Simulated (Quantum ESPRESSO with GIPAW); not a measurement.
# 29Si and 17O NMR of SiO2 (Stishovite), calculated

Aim: the magnetic shielding of every site in SiO2 (Stishovite).

Program: Quantum ESPRESSO with GIPAW 8.0dev (patched build). Level of theory: DFT, PBE, plane-wave PAW (pslibrary 1.0.0 recipes), scalar-relativistic, GIPAW; a patched development version of the program. Results are calculated unless marked as measured.

### Step 1. The starting structure

Symmetry: P4_2/mnm, No. 136, tetragonal system. Conventional cell: a = 4.177 Å, b = 4.177 Å, c = 2.665 Å, α = 90.00°, β = 90.00°, γ = 90.00°. Si has 6 O at 1.76 to 1.80 Å nearest. Nearest to O lie 3 Si at 1.76 to 1.80 Å. Farther neighbours and most contacts between anions are not listed.

The cell is an entry of the Crystallography Open Database.

A relaxation of the atoms beforehand (Quantum ESPRESSO with GIPAW) moved none by more than 0.003 Å.

### Step 2. Self-consistent run

GIPAW is a response on top of the ground state, so the wavefunctions come first. Their errors pass straight into the induced current, hence the tight threshold. No empty states are asked for: the response is solved without them. The mesh has a spacing of 0.40 Å⁻¹ at most. The PAW files were made with ld1.x from the pslibrary 1.0.0 recipes, with GIPAW reconstruction switched on.

Input file scf.in:

```
&control
  calculation = 'scf'
  prefix = 'x'
  outdir = './tmp/'
  pseudo_dir = './'
/
&system
  ibrav = 0
  nat = 6
  ntyp = 2
  ecutwfc = 55
  ecutrho = 330
  nbnd = 16
/
&electrons
  conv_thr = 1.0d-10
  mixing_beta = 0.7
  electron_maxstep = 100
/
ATOMIC_SPECIES
  Si 28.085 Si.pbe-n-kjpaw_psl.1.0.0-gipaw.UPF
  O 15.999 O.pbe-n-kjpaw_psl.1.0.0-gipaw.UPF
CELL_PARAMETERS angstrom
  4.17730000 0.00000000 0.00000000
  0.00000000 4.17730000 0.00000000
  0.00000000 0.00000000 2.66520000
ATOMIC_POSITIONS crystal
  Si 0.50000000 0.50000000 0.50000000
  Si 0.00000000 0.00000000 0.00000000
  O 0.80538774 0.19461226 0.50000000
  O 0.69461226 0.69461226 -0.00000000
  O 0.19461226 0.80538774 0.50000000
  O 0.30538774 0.30538774 -0.00000000
K_POINTS automatic
  4 4 6 0 0 0
```

Command:

```sh
> mpirun -np 4 pw.x -nk 4 -in scf.in > scf.out
```

Log:

```text
using ibrav=0 with symmetry is DISCOURAGED, use correct ibrav instead

     bravais-lattice index     =            0
     lattice parameter (alat)  =       7.8940  a.u.
     unit-cell volume          =     313.8468 (a.u.)^3
     number of atoms/cell      =            6
     number of atomic types    =            2
     number of electrons       =        32.00
     number of Kohn-Sham states=           16
     kinetic-energy cutoff     =      55.0000  Ry
     charge density cutoff     =     330.0000  Ry
     scf convergence threshold =      1.0E-10
     mixing beta               =       0.7000
     number of iterations used =            8  plain     mixing
     Exchange-correlation= SLA-PW-PBX-PBC
                           (   1   4   3   4   0   0   0)
[...]
Si                4.00    28.08500     Si( 1.00)
     O                 6.00    15.99900     O ( 1.00)

     16 Sym. Ops., with inversion, found ( 8 have fractional translation)
[...]
number of k points=    24
[...]
Dense  grid:    31693 G-vectors     FFT dimensions: (  48,  48,  30)

     Smooth grid:    17307 G-vectors     FFT dimensions: (  40,  40,  24)

     Check: negative core charge=   -0.000003

     Initial potential from superposition of free atoms

     starting charge      31.9989, renormalised to      32.0000
     Starting wfcs are   24 randomized atomic wfcs

     Self-consistent Calculation

     iteration #  1     ecut=    55.00 Ry     beta= 0.70
     Davidson diagonalization with overlap
     ethr =  1.00E-02,  avg # of iterations =  2.1

     total energy              =    -259.48131161 Ry
     estimated scf accuracy    <       1.58812946 Ry

     iteration #  2     ecut=    55.00 Ry     beta= 0.70
     Davidson diagonalization with overlap
     ethr =  4.96E-03,  avg # of iterations =  5.3

     total energy              =    -260.57551566 Ry
     estimated scf accuracy    <       0.42698142 Ry

     iteration #  3     ecut=    55.00 Ry     beta= 0.70
     Davidson diagonalization with overlap
     ethr =  1.33E-03,  avg # of iterations =  3.6

     total energy              =    -260.58286172 Ry
     estimated scf accuracy    <       0.14785191 Ry

[...]
total energy              =    -260.67528442 Ry
[...]
iteration # 27     ecut=    55.00 Ry     beta= 0.70
     Davidson diagonalization with overlap
     ethr =  1.25E-12,  avg # of iterations =  9.8

     total energy              =    -260.67528442 Ry
     estimated scf accuracy    <          1.6E-10 Ry

     iteration # 28     ecut=    55.00 Ry     beta= 0.70
     Davidson diagonalization with overlap
     ethr =  4.95E-13,  avg # of iterations =  2.0

     End of self-consistent calculation
     [one-electron energies left out]

!    total energy              =    -260.67528442 Ry
     total all-electron energy =     -1762.754563 Ry
     estimated scf accuracy    <          7.9E-11 Ry

     The total energy is the sum of the following terms:
     one-electron contribution =     -11.97181004 Ry
     hartree contribution      =      31.92304089 Ry
     xc contribution           =     -43.30531719 Ry
     ewald contribution        =    -127.93497615 Ry
     one-center paw contrib.   =    -109.38622193 Ry

     convergence has been achieved in  28 iterations
[...]
JOB DONE.
```

Wall time 23 s (4 MPI ranks of Arm Neoverse V2, shared host); peak memory 0.55 GiB.

It converged in 28 cycles to an estimated accuracy of 8e-11 Ry, on 24 irreducible k-points.

### Step 3. Magnetic response

A uniform field breaks periodicity, so gipaw.x applies it as a wave of small q and takes the limit. It solves for the first-order states, builds the induced current and gets the field at each nucleus by Biot–Savart; the PAW spheres add what the smooth waves miss near the nuclei. pawproj makes the reconstruction use the PAW data sets' own projectors.

Input file nmr.in:

```
&inputgipaw
  job = 'nmr'
  prefix = 'x'
  tmp_dir = './tmp/'
  restart_mode = 'from_scratch'
  verbosity = 'low'
  q_gipaw = 0.01
  spline_ps = .true.
  conv_threshold = 1.0d-11
  use_nmr_macroscopic_shape = .false.
  pawproj(1) = .true.
  pawproj(2) = .true.
/
```

Command:

```sh
> mpirun -np 4 gipaw.x -in nmr.in > nmr.out
```

Log:

```text
[banner, memory and clock lines left out]
[a note of our patched build left out]

     Parallelizing q-star over 1 images

     IMPORTANT: XC functional enforced from input :
     Exchange-correlation= PBE
                           (   1   4   3   4   0   0   0)
     Any further DFT definition will be discarded
     Please, verify this is what you really want

     Check: negative core charge=   -0.000003
[...]
alpha_pv=     45.1783 eV

     spline_ps is .false., expect some extrapolation errors

     q-space interpolation up to    66.00 Rydberg

     GIPAW job: nmr
     NMR macroscopic correction: no
[...]
Computing the magnetic susceptibility     isolve=0    ethr=  0.1000E-10
     Starting from scratch
     k-point #    1 of    24      pool #  1    cpu time:       0.7
[...]
End of magnetic susceptibility calculation

     f-sum rule (1st term):
           -30.1327          0.0000          0.0000
             0.0000        -30.1327          0.0000
             0.0000          0.0000        -30.1907

     f-sum rule (2nd term):
            -0.6991          0.0000          0.0000
             0.0000         -0.6991          0.0000
             0.0000          0.0000         -0.6578

     f-sum rule (should be   -30.8285):
           -30.8318          0.0000          0.0000
             0.0000        -30.8318          0.0000
             0.0000          0.0000        -30.8485

[... susceptibilities left out ...]
     Contributions to the NMR chemical shifts: -------------------------------

     Macroscopic shape contribution in ppm:                    0.00
             0.0000          0.0000          0.0000
             0.0000          0.0000          0.0000
             0.0000          0.0000          0.0000

     Core contribution in ppm:

     Atom  1  Si  pos: (  0.500000  0.500000  0.319010)  core sigma:         837.79
     Atom  2  Si  pos: (  0.000000  0.000000  0.000000)  core sigma:         837.79
     Atom  3  O   pos: (  0.805388  0.194612  0.319010)  core sigma:         271.07
     Atom  4  O   pos: (  0.694612  0.694612  0.000000)  core sigma:         271.07
     Atom  5  O   pos: (  0.194612  0.805388  0.319010)  core sigma:         271.07
     Atom  6  O   pos: (  0.305388  0.305388  0.000000)  core sigma:         271.07

     Bare contribution in ppm:

     Atom  1  Si  pos: (  0.500000  0.500000  0.319010)  bare sigma:         -28.66
[...]
Atom  2  Si  pos: (  0.000000  0.000000  0.000000)  bare sigma:         -28.66
[...]
Atom  3  O   pos: (  0.805388  0.194612  0.319010)  bare sigma:          35.14
[...]
Atom  4  O   pos: (  0.694612  0.694612  0.000000)  bare sigma:          35.14
[...]
Atom  5  O   pos: (  0.194612  0.805388  0.319010)  bare sigma:          35.14
[...]
Atom  6  O   pos: (  0.305388  0.305388  0.000000)  bare sigma:          35.14
[...]
Diamagnetic contribution in ppm:

     Atom  1  Si  pos: (  0.500000  0.500000  0.319010)  dia sigma:           1.73
[...]
Atom  2  Si  pos: (  0.000000  0.000000  0.000000)  dia sigma:           1.73
[...]
Atom  3  O   pos: (  0.805388  0.194612  0.319010)  dia sigma:          18.30
[...]
Atom  4  O   pos: (  0.694612  0.694612  0.000000)  dia sigma:          18.30
[...]
Atom  5  O   pos: (  0.194612  0.805388  0.319010)  dia sigma:          18.30
[...]
Atom  6  O   pos: (  0.305388  0.305388  0.000000)  dia sigma:          18.30
[...]
Paramagnetic contribution in ppm:

     Atom  1  Si  pos: (  0.500000  0.500000  0.319010)  para sigma:        -308.78
[...]
Atom  2  Si  pos: (  0.000000  0.000000  0.000000)  para sigma:        -308.78
[...]
Atom  3  O   pos: (  0.805388  0.194612  0.319010)  para sigma:          16.05
[...]
Atom  4  O   pos: (  0.694612  0.694612  0.000000)  para sigma:          16.05
[...]
Atom  5  O   pos: (  0.194612  0.805388  0.319010)  para sigma:          16.05
[...]
Atom  6  O   pos: (  0.305388  0.305388  0.000000)  para sigma:          16.05
[...]
Paramagnetic US occ-occ contribution in ppm:

     Atom  1  Si  pos: (  0.500000  0.500000  0.319010)  para_oo sigma:          -1.11
[...]
Atom  2  Si  pos: (  0.000000  0.000000  0.000000)  para_oo sigma:          -1.11
[...]
Atom  3  O   pos: (  0.805388  0.194612  0.319010)  para_oo sigma:          -1.43
[...]
Atom  4  O   pos: (  0.694612  0.694612  0.000000)  para_oo sigma:          -1.43
[...]
Atom  5  O   pos: (  0.194612  0.805388  0.319010)  para_oo sigma:          -1.43
[...]
Atom  6  O   pos: (  0.305388  0.305388  0.000000)  para_oo sigma:          -1.43
[...]
Paramagnetic US L_R Q_R contribution in ppm:

     Atom  1  Si  pos: (  0.500000  0.500000  0.319010)  para_lq sigma:           6.06
[...]
Atom  2  Si  pos: (  0.000000  0.000000  0.000000)  para_lq sigma:           6.06
[...]
Atom  3  O   pos: (  0.805388  0.194612  0.319010)  para_lq sigma:        -202.08
[...]
Atom  4  O   pos: (  0.694612  0.694612  0.000000)  para_lq sigma:        -202.08
[...]
Atom  5  O   pos: (  0.194612  0.805388  0.319010)  para_lq sigma:        -202.08
[...]
Atom  6  O   pos: (  0.305388  0.305388  0.000000)  para_lq sigma:        -202.08
[...]
Total NMR chemical shifts in ppm: ---------------------------------------
     (adopting the Simpson convention for anisotropy and asymmetry)-----------

     Atom  1  Si  pos: (  0.500000  0.500000  0.319010)  Total sigma:         507.04
           509.8607        -10.5152         -0.0000
           -10.5152        509.8607          0.0000
            -0.0000         -0.0000        501.4057

     Si      1    anisotropy:     20.00    eta:    0.1545
[...]
Atom  2  Si  pos: (  0.000000  0.000000  0.000000)  Total sigma:         507.04
[... its tensor is left out ...]
     Atom  3  O   pos: (  0.805388  0.194612  0.319010)  Total sigma:         137.06
           136.1459        -32.0153          0.0000
           -32.0153        136.1459         -0.0000
             0.0000         -0.0000        138.9005

     O       3    anisotropy:    -49.40    eta:    0.8885
[...]
Atom  4  O   pos: (  0.694612  0.694612  0.000000)  Total sigma:         137.06
[... its tensor is left out ...]
     Atom  5  O   pos: (  0.194612  0.805388  0.319010)  Total sigma:         137.06
[... its tensor is left out ...]
     Atom  6  O   pos: (  0.305388  0.305388  0.000000)  Total sigma:         137.06
[... its tensor is left out ...]
```

Wall time 91 s (4 MPI ranks); peak memory 0.28 GiB; 6.1 min of CPU time.

The f-sum rule is met to 0.020 of 30.8 (0.06 %). Converged shieldings require that this miss be small, but a small miss does not prove them.

From the symmetric part of each tensor, with principal values σ11 ≤ σ22 ≤ σ33: σ_iso is their mean, the span is σ33 − σ11 and the skew 3(σ_iso − σ22)/span. (gipaw.x prints an anisotropy in another convention.)

| site | atom no. | atoms in cell | σ_iso (ppm) | span (ppm) | skew |
| --- | --- | --- | --- | --- | --- |
| Si | 1 | 2 | 507.0 | 21.0 | 0.80 |
| O | 3 | 4 | 137.1 | 64.0 | -0.09 |

The macroscopic shape term is switched off. For a spherical sample the valence susceptibility of this run would add about 11 ppm to every site, a rough estimate, since the susceptibility converges slowly and lacks part of the PAW terms. Differences within the crystal don't depend on it, but shieldings of different compounds can't be compared to better than a few ppm without it.

In this run the largest span is that of O (site symmetry m2m), with principal values 104.1, 138.9 and 168.2 ppm.

17O also has a quadrupolar coupling here. It is not given: on PAW files the efg job of this gipaw.x leaves out the augmentation charge of neighbouring atoms and can miss by tens of per cent.

### Step 4. From shieldings to shifts

Covalently bonded atoms count as neighbours within 1.18 times the sum of their radii. Otherwise a cation's neighbours lie within 1.2 times its shortest bond (1.3 for large cations, each anion's radius taken off where they differ), and an anion's are the cations that count it.

| site | atom no. | atoms in cell | surroundings | bonds (Å) | σ_iso (ppm) |
| --- | --- | --- | --- | --- | --- |
| Si | 1 | 2 | SiO6 | 1.76 to 1.80 | 507.0 |
| O | 3 | 4 | bound to Si3 | 1.76 to 1.80 | 137.1 |

### Step 5. What the settings change

Each row names what was changed: another mesh tests the sampling of the zone; another functional shows how far the paramagnetic term hangs on the exchange-correlation form; another cutoff tests the basis.

Changes of σ_iso (ppm) against the run above (PBE, cutoffs 55 and 330 Ry, mesh 4×4×6, 7.6 min). Times are CPU times of pw.x and gipaw.x together, on 4 MPI ranks of Arm Neoverse V2, shared host; on a shared host they are rough. A run is marked as doubtful where the f-sum miss passes 0.015 electrons, or that much for each three atoms in larger cells (with Tl, Pb, Hg, Bi or Sn a third of that, or a mesh spacing over 0.26 Å⁻¹), or where the susceptibility is unphysically large.

```csv
run,CPU time,f-sum miss,Si,O
mesh 5×5×8,11 min,0.0029,+0.3,+0.7
LDA,6.9 min,0.021,-12.8,-13.0
cutoffs 40 and 330 Ry (coarse on purpose),4.2 min,0.029,-0.0,-0.2
mesh 3×3×4 (marked),4 min,0.28,-4.4,-6.9
Wu-Cohen,6.9 min,0.021,-2.8,-6.1
```

The largest move is -13.0 ppm, on O, from LDA.

### Step 6. A run with a fault

For contrast, the same job on a spoilt input.

scf.in: that of step 2 with these lines changed.

```diff
@@ -34,2 +34,2 @@
 K_POINTS automatic
-  4 4 6 0 0 0
+  1 1 1 0 0 0
```

Command:

```sh
> mpirun -np 4 pw.x -in scf.in > scf.out
```

This SCF reached its threshold; then the response:

nmr.in is that of step 3.

Command:

```sh
> mpirun -np 4 gipaw.x -in nmr.in > nmr.out
```

Log:

```text
[banner, memory and clock lines left out]
[a note of our patched build left out]

     Parallelizing q-star over 1 images

     IMPORTANT: XC functional enforced from input :
     Exchange-correlation= PBE
                           (   1   4   3   4   0   0   0)
     Any further DFT definition will be discarded
     Please, verify this is what you really want

     Check: negative core charge=   -0.000003
[...]
alpha_pv=     45.7018 eV

     spline_ps is .false., expect some extrapolation errors

     q-space interpolation up to    66.00 Rydberg

     GIPAW job: nmr
     NMR macroscopic correction: no
[...]
Computing the magnetic susceptibility     isolve=0    ethr=  0.1000E-10
     Starting from scratch
     k-point #    1 of     1      pool #  1    cpu time:       0.7

     End of magnetic susceptibility calculation

     f-sum rule (1st term):
           -36.5217          0.0000          0.0000
             0.0000        -36.5217          0.0000
             0.0000          0.0000        -53.3993

     f-sum rule (2nd term):
[...]
Atom  4  O   pos: (  0.694612  0.694612  0.000000)  para_lq sigma:        -199.18
[...]
Atom  5  O   pos: (  0.194612  0.805388  0.319010)  para_lq sigma:        -199.18
[...]
Atom  6  O   pos: (  0.305388  0.305388  0.000000)  para_lq sigma:        -199.18
[...]
Total NMR chemical shifts in ppm: ---------------------------------------
     (adopting the Simpson convention for anisotropy and asymmetry)-----------

     Atom  1  Si  pos: (  0.500000  0.500000  0.319010)  Total sigma:         189.56
[...]
Si      1    anisotropy:   -523.50    eta:    0.4491
[...]
Atom  2  Si  pos: (  0.000000  0.000000  0.000000)  Total sigma:         189.56
[...]
Atom  3  O   pos: (  0.805388  0.194612  0.319010)  Total sigma:       -1101.58
[...]
O       3    anisotropy:   -272.44    eta:    0.1033
[...]
Atom  4  O   pos: (  0.694612  0.694612  0.000000)  Total sigma:       -1101.58
[...]
Atom  5  O   pos: (  0.194612  0.805388  0.319010)  Total sigma:       -1101.58
[...]
Atom  6  O   pos: (  0.305388  0.305388  0.000000)  Total sigma:       -1101.58
[...]
```

Run time: 5.4 s. Hardware: 4 MPI ranks; peak memory 0.28 GiB.

The run ends without an error, but the fault (Gamma alone for a small cell) moves σ_iso of O by -1238.6 ppm (both without the shape term); the f-sum rule is missed by 23 electrons. Its numbers are not to be used. The induced current is an integral over the zone, which one k-point of a small cell samples far too coarsely.

### Step 7. Outcome

```
29Si shielding without shape term : 507.0 ppm
17O shielding without shape term  : 137.1 ppm
```

In words: 29Si has one site (SiO6), with isotropic shielding 507.0 ppm (shape term left out). A shift needs a reference, δ = σ_ref − σ, fixed on measured compounds; for 29Si of this kind at this level too few were at hand, or they scattered too widely about a line, so none is given. Going to mesh 5×5×8 changes no isotropic shielding by more than 0.74 ppm, so the main run is converged in that respect. A higher cutoff was not carried through on these files. The cheaper run with cutoffs 40 and 330 Ry takes about 55 % of the time and is off by 0.021 ppm on Si, and by 0.2 ppm at most. The largest change with the functional is 13.0 ppm in absolute shielding; part of that drops out once each functional has its own reference line. This build of gipaw.x prints that it is not audited and that its numbers are no references by themselves. It also reports spline_ps as false although the input sets it; why was not traced. pw.x warned of eigenvalues not converged in some cycles of 1 ground-state run, which then met the threshold.

[Banner, clock, file and message-heading lines were taken out of the pw.x and gipaw.x logs.]

[Logs are printed without paths, hosts, clocks, repeated set-up lines and the standing remarks that a program may print on its own settings, such as how far it seeks lower states.]

[Hosts, paths, dates, database ids (printed as entryN), source tags and the programs' standing remarks are cut or masked in the printed files.]

[Where no reference line passes its bar on scatter, no shift is given, so a measured shift of this compound may stand uncompared.]
